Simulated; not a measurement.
# GaSb (F-43m): lattice stability ahead of a resistivity run, part 2 of 4

Question: is the lattice of GaSb (F-43m) stable, and if so, what are its coupling constant and resistivity?

DFT PBE, scalar-relativistic, plane waves, PAW.

So far. Step 2 (Relaxation): The largest force is now zero by symmetry and the largest stress component 0.0017 GPa, small enough for phonons. The relaxed cell has a = 6.215 Å (conventional setting).

## (3) Lattice stability: q 2×2×2, k 4×4×4

Before any scattering is computed, the phonons show whether the structure is a minimum.

Input file input.yaml:

```yaml
crystal:
  lattice:
    - [0.0, 3.1072980062, 3.1072980062]
    - [3.1072980062, 0.0, 3.1072980062]
    - [3.1072980062, 3.1072980062, 0.0]
  atoms:
    - { symbol: Ga, position: [0.0, 0.0, 0.0] }
    - { symbol: Sb, position: [0.25, 0.25, 0.25] }
kpoints:
  mp_grid: { grid: [4, 4, 4] }
hamiltonian:
  xc: pbe
scf:
  occupations: { method: methfessel_paxton, width: 0.2 }
output:
  eigenvalues: true
phonons:
  method: dfpt
  qmesh: [2, 2, 2]
  temperatures: { t_max: 1000, t_step: 50 }
  qpath:
    path:
      - [[0.0, 0.0, 0.0], [-0.5, -0.5, 0.0], [-0.375, -0.375, 0.25]]
      - [[-0.375, 0.0, 0.375], [0.0, 0.0, 0.0], [0.0, 0.0, 0.5], [-0.5, -0.25, 0.25], [-0.5, -0.5, 0.0]]
    npoints: 10
```

Command:

```bash
$ dft run input.yaml --threads 4 --pin off --max-ram 10240MiB --backend cpu --events-out ev --progress --plain --runs-dir out
```

Numbers of over 12 decimals in the logs are rounded to 6 here.

Output:

```text
Warning: phonons: the dynamical matrix that this run interpolates holds no multipole term above the dipole-dipole one, and a site of this crystal is no centre of inversion, so its interpolated transverse optical and acoustic branches and sound speeds can stay off near Gamma, and the density of states and the thermodynamics with them. What a run solves at a wave vector of phonons.qpoints, Gamma apart, where the deck admits one, is free of this, and under fd what a larger phonons.supercell samples
[...]
Crystal: 2 atoms, lattice volume = 60.004 Å³
Basis set: ecut = 420 eV, 1211 PW (Γ), exchange–correlation on 60×60×60 points (8 copies of the dense FFT grid, shifted against one another)
Bands: 18, of which v1, the nominal top of the filled ones, is band 14 counted from 1 (13 counted from 0)
Symmetry: 24 space group operations
k-points: 8 of 64 (time reversal used)
[...]
SCF iter   1: F=—  HF=-10267.657659 eV  |F-HF|=—  |Δ(HF+E_count)|=         —  Δρ=1.23e-3  dr2=5.31e-4  ethr=1.77e-3  ⟨swp⟩=5.1  Hψ=683  notcnv=0
[...]
SCF iter   8: F=-10267.656557 eV  HF=-10267.656557 eV  |F-HF|=1.09e-11  |Δ(HF+E_count)|=  8.37e-10  S|Δr|=    0.00e0  Δρ=1.14e-7  dr2=5.22e-12  ethr=1.00e-12  ⟨swp⟩=4.9  Hψ=763  notcnv=0
SCF 1 converged in 8 iterations: F = -10267.656557 eV  dr2 = 5.22e-12
[...]
SCF iter   6: F=-10267.656557 eV  HF=-10267.656557 eV  |F-HF|=7.28e-12  |Δ(HF+E_count)|=  3.64e-12  S|Δr|=    0.00e0  Δρ=8.87e-8  dr2=3.21e-12  ethr=1.00e-12  ⟨swp⟩=2.9  Hψ=282  notcnv=0
SCF 2 converged in 6 iterations: F = -10267.656557 eV  dr2 = 3.21e-12
k-points: 18 of 64 (irreducible under 4 space group operations, time reversal used)
[...]
SCF iter   6: F=-10267.654682 eV  HF=-10267.654682 eV  |F-HF|=1.09e-11  |Δ(HF+E_count)|=  5.40e-10  Δρ=1.06e-7  dr2=5.72e-12  ethr=1.00e-12  ⟨swp⟩=5.1  Hψ=1058  notcnv=0
WARN: a fill by count may have filled part of one level: at k-index 0 the highest filled band, 7.150646 eV, and the lowest empty band, 7.150646 eV, stand 0.000e0 eV apart, within the solve's uncertainty, 1.000e-5 eV. If they are one level, whatever splits it, however little, can move the result. A smearing (`scf.occupations.method` with a `width`) well over the split that the run's distortions make, where the deck ca [...]
SCF 3 converged in 6 iterations: F = -10267.654682 eV  dr2 = 5.72e-12
NSCF: frozen V_eff on 8 k-points
[...]
DFPT response loops at q = (0, 0, 0) (fractional): preconditioner auto → Kerker (q_TF=auto, 2.403 Å⁻¹) (partly filled bands, converged f_vac=0.110); β = 1.00, the filter's whole step (`scf.mixing.beta` (0.50) is not read by the response loops under this deck's `scf.mixing.preconditioner`; to damp them name `kerker` or `kerker_dos`, under which they read `scf.mixing.beta`, and type it under 1.00, their step now; both keys bind the ground state too); Broyden in place of MSR1
[...]
SCF converged after 8 iterations
Stability not checked: this state was not tested for a lower state beside it, because cold or Methfessel-Paxton smearing, or corrected tetrahedra, fill the levels in a way that the test cannot read (fill_not_monotonic; see scf.lower_state_search)
Free energy (F): -10267.656557 eV
[...]
Internal energy: -10267.656187 eV  (E = F + TS)
E sigma→0 (E₀):  -10267.656465 eV
Entropy (-TS):   -0.000371 eV (-0.185 meV/atom)
Fermi energy:    7.202844 eV
Step filling:    the computed levels leave a gap of 0.0000 eV = 0.0 smearing widths at the electron count; against every level under it full and every level over it empty, smearing changes F+E_penalty+E_count by -1.874 meV and its σ→0 estimate by -1.782 meV
[...]
--- Band table (eV; the first three rows and the last of 8) ---
  k-point 0: bands = [... 10 lower, -4.0092, 6.8550, 7.1519, 7.1519, 7.1519, 9.9281, 9.9281, 9.9281]
  k-point 1: bands = [... 10 lower, -3.4298, 3.1973, 6.4969, 6.4969, 7.8414, 10.7557, 10.7557, 12.1568]
  k-point 2: bands = [... 10 lower, -2.4982, 1.0068, 6.0685, 6.0685, 7.4571, 10.8925, 10.8925, 13.6565]
  k-point 7: bands = [... 10 lower, -1.6995, 0.6637, 4.0130, 4.2255, 10.6574, 11.4409, 11.4619, 11.9191]
--- Phonons (Γ-DFPT): 2 representative perturbations + reference (Σ response iterations 6) ---
  ASR residual: 3.964e-5 → 0.000e0 eV/Å²; symmetrization residual: 2.297e-5 eV/Å²
  ASR residual per site (eV/Å²): 3.96e-5 1.39e-5
  Γ frequencies (cm⁻¹): 0.00 0.00 0.00 186.60 186.60 186.60
--- Phonons (arbitrary-q DFPT): 3 irreducible q on the 2×2×2 mesh ---
  q = [0.0000, 0.0000, 0.0000] (star 1, of the zone-centre solve; hermiticity 8.09e-6, symmetrization 3.42e-12): -0.00 0.00 0.00 186.60 186.60 186.60
  q = [0.0000, 0.0000, -0.5000] (star 4, 2 solved perturbations on 24 of 64 k-point pairs; hermiticity 4.59e-6, symmetrization 2.77e-12): 41.04 41.04 141.03 184.08 199.24 199.24
  q = [0.0000, -0.5000, -0.5000] (star 3, 4 solved perturbations in 62 linear systems a pass and spin channel, the states on 18 of 64 k-point pairs; hermiticity 8.45e-6, symmetrization 4.36e-13): 56.75 56.75 147.70 188.96 188.96 195.55
  sum rule: each row above includes the acoustic sum rule's correction from the zone centre's row sums; it moved no ω² by more than (0.39 cm⁻¹)²
  mesh force constants: q→R imaginary residual 1.56e-17; ASR residual 3.964e-5 → 0.000e0 eV/Å²; symmetrization residual 3.553e-15 eV/Å²
  interpolated dispersion: 62 rows × 6 modes
  density of states and harmonic sums: on the 18×18×18 q-mesh, interpolated from the force constants of a 2×2×2 supercell (no non-analytic term)
  largest difference from the sums on the solved wave vectors: F 7.54e-2 eV, S 1.08e-4 and C_V 3.23e-5 eV/K
  zero-point energy: 0.050097 eV/cell   skipped modes (ω ≤ 0): 3   left out of the sums: 8.57e-5 of the cell's modes: C_V's classical limit lies that fraction below 3 k_B per atom; for a crystal, a wire or a layer, F and S can be off by more, and a phonons.interpolated_qmesh denser along its periods is the remedy for the sampling
```

Run time: 7.5 s. Hardware: 4 threads of Arm Neoverse V1, shared host; peak memory 0.52 GiB.

This step gave:

- gap by band count: 8.88e-16 eV
- zero point energy: 0.05010 eV/cell
- share of imaginary modes in the plain interpolation between solved wavevectors: 0
- highest frequency, solved or plainly interpolated: 202.2 cm⁻¹
- Debye temperature (second moment): 277 K

Solved on the 2×2×2 mesh alone; all other wavevectors are interpolated. Phonon branches along the path, in cm⁻¹:

```tsv
point	branch 1	branch 2	branch 3	branch 4	branch 5	branch 6
Γ	0	0	0	187	187	187
halfway	36	36	97	191	191	197
X	57	57	148	189	189	196
halfway	56	69	146	184	190	198
U	54	88	140	177	193	202
jump to K	54	88	140	177	193	202
halfway	36	54	96	190	195	196
Γ	0	0	0	187	187	187
halfway	29	29	87	191	193	193
L	41	41	141	184	199	199
halfway	51	77	137	178	196	202
W	74	83	140	176	192	202
halfway	65	70	144	182	190	200
X	57	57	148	189	189	196
```

The phonon branches as a text plot (rows in cm⁻¹):

```
    198 |    ********************            ********************
    190 |******************    *****************         ********
    181 |              ***  ***                 ********    ***
    173 |                 **                            ****
    164 |
    156 |
    147 |           *****                                     ***
    139 |         **     ***                    **************
    131 |                   *                  *
    122 |        *           **
    114 |       *                             *
    105 |                      *             *
     97 |      *                *
     88 |                ****               *           **
     80 |    **         *    **  *                    **  ***
     72 |              *       *           *         *   *****
     63 |   *         *           **                *   *     **
     55 |         **********    *         *           **       **
     46 |        *          ***     *             ****
     38 |  *   **              ***       *    *****
     29 |    **                  ***        **
     21 | * *                     ** *  * **
     13 |  *                        *    *
      4 |**                          ****
         Γ           X  U|K            Γ         L        W     X
```

Lowest modes at the softest wavevector of the mesh. The modes at q = (0.500, 0.000, 0.000) (shares of kinetic energy by element, %):

```tsv
mode	frequency (cm⁻¹)	Ga %	Sb %
1	41.0	37	63
2	41.0	37	63
3	141.0	7	93
4	184.1	93	7
5	199.2	63	37
6	199.2	63	37
```

Displacements in mode 1 (41.0 cm⁻¹), the largest set to 1, in the home cell (x, y, z of the real part, then of the imaginary part):
```
Ga1  0.03  1.00 -0.97 -0.05 -0.02 -0.03
Sb2  0.03  0.98 -0.95 -0.05 -0.02 -0.03
```

Displacements in mode 5 (199.2 cm⁻¹), the largest set to 1, in the home cell (x, y, z of the real part, then of the imaginary part):
```
Ga1  0.32 -0.68  1.00 -0.02 -0.02  0.00
Sb2 -0.19  0.40 -0.58  0.01  0.01  0.00
```

The modes has structure finer than the step of the table below, so its rows give means over 10 cm⁻¹, whole bins alone (the curve runs from -10 to 218 cm⁻¹). Peaks (cm⁻¹: height): Ga 56.0: 0.0206, 199.6: 0.106; Sb 46.0: 0.0335, 136.4: 0.0470, 193.9: 0.0597.

Phonopy on the run's constants, 15x15x15 mesh, Gaussian sigma 2.0 cm⁻¹. Modes against wavenumber; means over each step; values in 1/cm⁻¹/cell:

```tsv
wavenumber (cm⁻¹)	Ga	Sb
0	4.3e-5	7.6e-5
10	6.5e-4	0.00112
20	0.00245	0.00420
30	0.00576	0.00970
40	0.0140	0.0231
50	0.0189	0.0301
60	0.0146	0.0231
70	0.00931	0.0157
80	0.00860	0.0161
90	0.00515	0.0104
100	0.00172	0.00434
110	0.00218	0.00630
120	0.00282	0.0101
130	0.00371	0.0221
140	0.00220	0.0297
150	3.0e-5	0.00169
160	0	0
170	0.00338	2.9e-4
180	0.0413	0.00729
190	0.0792	0.0434
200	0.0824	0.0405
210	0.00165	7.4e-4
```

No LO-TO term; unit eigenvectors of the mass-weighted matrix. The modes at Γ (shares of kinetic energy by element, %):

```tsv
mode	frequency (cm⁻¹)	symmetry	Ga %	Sb %
1	0.0	T2	36	64
2	0.0	T2	36	64
3	0.0	T2	36	64
4	186.6	T2	64	36
5	186.6	T2	64	36
6	186.6	T2	64	36
```

Displacements in mode 5 (186.6 cm⁻¹), the largest set to 1:
```
Ga1  0.00 -0.65  1.00
Sb2  0.00  0.37 -0.57
```

Among the solved wavevectors the lowest mode, translations apart, is 41 cm⁻¹, so these are real on this k mesh.

## (4) Coupling and resistivity: q 2×2×2, k 4×4×4, scattering 8×8×8

The cheapest meshes give a first estimate and the cost of a run.

input.yaml: that of step 3 with these lines changed.

```diff
@@ -25 +25,6 @@
     npoints: 10
+  electrical_resistivity:
+    mesh: [8, 8, 8]
+    temperatures: [20.0, 50.0, 77.0, 100.0, 150.0, 200.0, 300.0, 400.0, 600.0, 800.0]
+  superconductivity: { mesh: [8, 8, 8], eliashberg_equations: false }
+  electron_occupations: "off"
```

Output:

```text
[the first part of the log is left out]
  E_local      = -3978.228331  (includes V_loc(G=0)·N_el)
  E_nonlocal   = 787.325243
  E_hartree    = 1827.910201
  E_xc         = -206.876934
  E_vxc        = -153.366069  (∫ρ·V_xc dr)
  E_paw        = -6565.141404  (= ΣΔE_a)
  E_vpaw       = -907.521012  (= ΣTr[D̂ρ^β])
  E_aug_tail   = -0.000121  (compensation charges beyond the density's cutoff)
  E_ewald      = -2455.155131
  E_smearing   = -0.000371  (= −TS)
  E_closure    = 0.000000  (closes the sum)
  Σ components = -10267.656557   (vs F -10267.656557, Δ=0.00e0)
--- Band table (eV; the first three rows and the last of 8) ---
  k-point 0: bands = ["-21.4926", "-21.4926", "-21.4926", "-21.4771", "-21.4771", "-7.7867", "-7.7867", "-7.7867", "-7.7450", "-7.7450", "-4.0092", "6.8550", "7.1519", "7.1519", "7.1519", "9.9281", "9.9281", "9.9281"]
  k-point 1: bands = ["-21.4923", "-21.4914", "-21.4914", "-21.4768", "-21.4768", "-7.7983", "-7.7815", "-7.7815", "-7.7454", "-7.7454", "-3.4298", "3.1973", "6.4969", "6.4969", "7.8414", "10.7557", "10.7557", "12.1568"]
  k-point 2: bands = ["-21.4920", "-21.4904", "-21.4904", "-21.4764", "-21.4764", "-7.8097", "-7.7773", "-7.7773", "-7.7449", "-7.7449", "-2.4982", "1.0068", "6.0685", "6.0685", "7.4571", "10.8925", "10.8925", "13.6565"]
  k-point 7: bands = ["-21.4920", "-21.4907", "-21.4877", "-21.4775", "-21.4755", "-7.8196", "-7.7714", "-7.7670", "-7.7498", "-7.7453", "-1.6995", "0.6637", "4.0130", "4.2255", "10.6574", "11.4409", "11.4619", "11.9191"]
--- Phonons (Γ-DFPT): 2 representative perturbations + reference (Σ response iterations 9) ---
  ASR residual: 4.630e-5 → 0.000e0 eV/Å²; symmetrization residual: 7.450e-7 eV/Å²
  ASR residual per site (eV/Å²): 4.63e-5 2.68e-5
  Γ frequencies (cm⁻¹): 0.00 0.00 0.00 186.60 186.60 186.60
--- Phonons (arbitrary-q DFPT): 3 irreducible q on the 2×2×2 mesh ---
  q = [0.0000, 0.0000, 0.0000] (star 1, of the zone-centre solve; hermiticity 2.62e-7, symmetrization 3.42e-12): -0.00 0.00 0.00 186.60 186.60 186.60
  q = [0.0000, 0.0000, -0.5000] (star 4, 2 solved perturbations on 24 of 64 k-point pairs; hermiticity 1.19e-7, symmetrization 2.77e-12): 41.04 41.04 141.03 184.08 199.24 199.24
  q = [0.0000, -0.5000, -0.5000] (star 3, 4 solved perturbations in 62 linear systems a pass and spin channel, the states on 18 of 64 k-point pairs; hermiticity 2.06e-8, symmetrization 3.66e-13): 56.75 56.75 147.70 188.96 188.96 195.55
  sum rule: each row above includes the acoustic sum rule's correction from the zone centre's row sums; it moved no ω² by more than (0.42 cm⁻¹)²
  mesh force constants: q→R imaginary residual 1.56e-17; ASR residual 4.630e-5 → 0.000e0 eV/Å²; symmetrization residual 3.553e-15 eV/Å²
  interpolated dispersion: 62 rows × 6 modes
  density of states and harmonic sums: on the 18×18×18 q-mesh, interpolated from the force constants of a 2×2×2 supercell (no non-analytic term)
  largest difference from the sums on the solved wave vectors: F 7.54e-2 eV, S 1.08e-4 and C_V 3.23e-5 eV/K
  zero-point energy: 0.050096 eV/cell   skipped modes (ω ≤ 0): 3   left out of the sums: 8.57e-5 of the cell's modes: C_V's classical limit lies that fraction below 3 k_B per atom; for a crystal, a wire or a layer, F and S can be off by more, and a phonons.interpolated_qmesh denser along its periods is the remedy for the sampling
Error: electrical resistivity: no band crosses the Fermi level on the mesh, and what is asked for on it is of metals alone: remove phonons.electrical_resistivity and phonons.superconductivity, or, if the crystal is a metal, choose a denser mesh (phonons.electrical_resistivity.mesh and phonons.superconductivity.mesh)
The harmonic force constants that this run solved are whole in <dir>
```

Wall time 11 s (4 threads); peak memory 0.52 GiB.

The run ended with an error.

The program's message: “electrical resistivity: no band crosses the Fermi level on the mesh, and what is asked for on it is of metals alone: remove phonons.electrical_resistivity and phonons.superconductivity, or, if the cry …”

No band crosses the Fermi level on this mesh, so there is nothing to scatter: at this level the crystal is a semimetal or has a gap.

## (5) Resistivity: q 2×2×2, k 6×6×6, scattering 12×12×12

The next rung changes the k mesh of the density and its response; the scattering mesh, which samples the Fermi surface.

input.yaml: that of step 4 with these lines changed.

```diff
@@ -9,3 +9,3 @@
 kpoints:
-  mp_grid: { grid: [4, 4, 4] }
+  mp_grid: { grid: [6, 6, 6] }
 hamiltonian:
@@ -26,5 +26,4 @@
   electrical_resistivity:
-    mesh: [8, 8, 8]
+    mesh: [12, 12, 12]
     temperatures: [20.0, 50.0, 77.0, 100.0, 150.0, 200.0, 300.0, 400.0, 600.0, 800.0]
-  superconductivity: { mesh: [8, 8, 8], eliashberg_equations: false }
-  electron_occupations: "off"
+  superconductivity: { mesh: [12, 12, 12] }
```

Output:

```text
[the first part of the log is left out]
  E_local      = -3976.702896  (includes V_loc(G=0)·N_el)
  E_nonlocal   = 787.075221
  E_hartree    = 1826.549889
  E_xc         = -206.841911
  E_vxc        = -153.305281  (∫ρ·V_xc dr)
  E_paw        = -6564.810440  (= ΣΔE_a)
  E_vpaw       = -906.939511  (= ΣTr[D̂ρ^β])
  E_aug_tail   = -0.000121  (compensation charges beyond the density's cutoff)
  E_ewald      = -2455.155131
  E_smearing   = 0.000406  (= −TS)
  E_closure    = -0.000000  (closes the sum)
  Σ components = -10267.810542   (vs F -10267.810542, Δ=0.00e0)
--- Band table (eV; the first three rows and the last of 16) ---
  k-point 0: bands = ["-21.5627", "-21.5627", "-21.5627", "-21.5471", "-21.5471", "-7.8029", "-7.8029", "-7.8029", "-7.7606", "-7.7606", "-4.0407", "6.8255", "7.1200", "7.1200", "7.1200", "9.9133", "9.9133", "9.9133"]
  k-point 1: bands = ["-21.5626", "-21.5621", "-21.5621", "-21.5469", "-21.5469", "-7.8088", "-7.8002", "-7.8002", "-7.7609", "-7.7609", "-3.7752", "4.4139", "6.7483", "6.7483", "7.9906", "10.4240", "10.4240", "10.9469"]
  k-point 2: bands = ["-21.5623", "-21.5610", "-21.5610", "-21.5465", "-21.5465", "-7.8204", "-7.7954", "-7.7954", "-7.7609", "-7.7609", "-3.0732", "2.0900", "6.2380", "6.2380", "7.6156", "10.8761", "10.8761", "13.3793"]
  k-point 15: bands = ["-21.5634", "-21.5596", "-21.5579", "-21.5477", "-21.5452", "-7.8376", "-7.7858", "-7.7827", "-7.7670", "-7.7598", "-1.7483", "0.6127", "4.1420", "4.3114", "9.6367", "9.9640", "13.0760", "13.1047"]
--- Phonons (Γ-DFPT): 2 representative perturbations + reference (Σ response iterations 9) ---
  ASR residual: 4.105e-5 → 0.000e0 eV/Å²; symmetrization residual: 4.823e-7 eV/Å²
  ASR residual per site (eV/Å²): 4.11e-5 2.51e-6
  Γ frequencies (cm⁻¹): 0.00 0.00 0.00 204.44 204.44 204.44
--- Phonons (arbitrary-q DFPT): 3 irreducible q on the 2×2×2 mesh ---
  q = [0.0000, 0.0000, 0.0000] (star 1, of the zone-centre solve; hermiticity 1.42e-7, symmetrization 2.49e-12): -0.00 0.00 0.00 204.44 204.44 204.44
  q = [0.0000, 0.0000, -0.5000] (star 4, 2 solved perturbations on 68 of 216 k-point pairs; hermiticity 8.00e-8, symmetrization 2.10e-12): 42.57 42.57 144.24 186.50 201.52 201.52
  q = [0.0000, -0.5000, -0.5000] (star 3, 4 solved perturbations in 152 linear systems a pass and spin channel, the states on 46 of 216 k-point pairs; hermiticity 2.20e-8, symmetrization 6.90e-13): 54.05 54.05 148.56 191.48 191.48 195.68
  sum rule: each row above includes the acoustic sum rule's correction from the zone centre's row sums; it moved no ω² by more than (0.40 cm⁻¹)²
  mesh force constants: q→R imaginary residual 1.54e-17; ASR residual 4.105e-5 → 0.000e0 eV/Å²; symmetrization residual 2.887e-15 eV/Å²
  interpolated dispersion: 62 rows × 6 modes
  density of states and harmonic sums: on the 18×18×18 q-mesh, interpolated from the force constants of a 2×2×2 supercell (no non-analytic term)
  largest difference from the sums on the solved wave vectors: F 7.64e-2 eV, S 1.09e-4 and C_V 3.23e-5 eV/K
  zero-point energy: 0.050908 eV/cell   skipped modes (ω ≤ 0): 3   left out of the sums: 8.57e-5 of the cell's modes: C_V's classical limit lies that fraction below 3 k_B per atom; for a crystal, a wire or a layer, F and S can be off by more, and a phonons.interpolated_qmesh denser along its periods is the remedy for the sampling
Error: electrical resistivity: no band crosses the Fermi level on the mesh, and what is asked for on it is of metals alone: remove phonons.electrical_resistivity and phonons.superconductivity, or, if the crystal is a metal, choose a denser mesh (phonons.electrical_resistivity.mesh and phonons.superconductivity.mesh)
The harmonic force constants that this run solved are whole in <dir>
```

Run time: 33 s. Hardware: 4 threads; peak memory 0.95 GiB.

The run ended with an error.

The program's message: “electrical resistivity: no band crosses the Fermi level on the mesh, and what is asked for on it is of metals alone: remove phonons.electrical_resistivity and phonons.superconductivity, or, if the cry …”

No band crosses the Fermi level on this mesh, so there is nothing to scatter: at this level the crystal is a semimetal or has a gap.

[end of part 2 of 4]

[Logs are printed without paths, hosts, clocks, repeated set-up lines and the standing remarks that a program may print on its own settings, such as how far it seeks lower states.]

[Hosts, paths, dates, database ids (printed as entryN), source tags and the programs' standing remarks are cut or masked in the printed files.]
